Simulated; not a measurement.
# Settings and their price: Pnnm (COD entry) AlH3, size series (48 atoms)

The cell holds 48 atoms: 12 Al and 36 H. Its edges and angles: a = 10.761 Å, b = 7.356 Å, c = 5.775 Å, α = 90.0°, β = 90.0°, γ = 90.0°. It derives from AlH3 (Pnnm, COD entry), repeated 2×1×1. Pnnm (COD entry) AlH3 (cell 5.381, 7.356, 5.775, 90, 90, 90), 2 x 1 x 1 conventional cells; ideal positions.

Geometry: as built.

Reference run: Kohn-Sham DFT, PBE, PAW (set soft_2), plane waves, cutoff 420 eV, k-mesh 1×1×2, fermi-dirac smearing of 0.025 eV.

- r.m.s. force component: 0.3672 eV/Å
- pressure: 0.2573 GPa
- gap (highest filled to lowest empty level): 3.243 eV
- SCF cycles: 6
- time: 2 s on 4 threads of Arm Neoverse V1, shared host

Variants, in no order:
A. cutoff 350 eV
B. Γ point alone
C. hamiltonian.xc = "revpbe"

Q: Order the variants from the smallest to the largest r.m.s. change of the forces.

A, C, B.

```csv
variant,"Δ force, r.m.s. (meV/Å)",share of r.m.s. force (%)
A. cutoff 350 eV,1.31,0.356
C. hamiltonian.xc = "revpbe",6.00,1.63
B. Γ point alone,136,37.1
```

The cell is under 6 Å thick along one periodic direction, so every atom has periodic images of itself close by, which move with it and show among its neighbours and in g(r).

[Logs are printed without paths, hosts, clocks, repeated set-up lines and the standing remarks that a program may print on its own settings, such as how far it seeks lower states.]

[Hosts, paths, dates, database ids (printed as entryN), source tags and the programs' standing remarks are cut or masked in the printed files.]
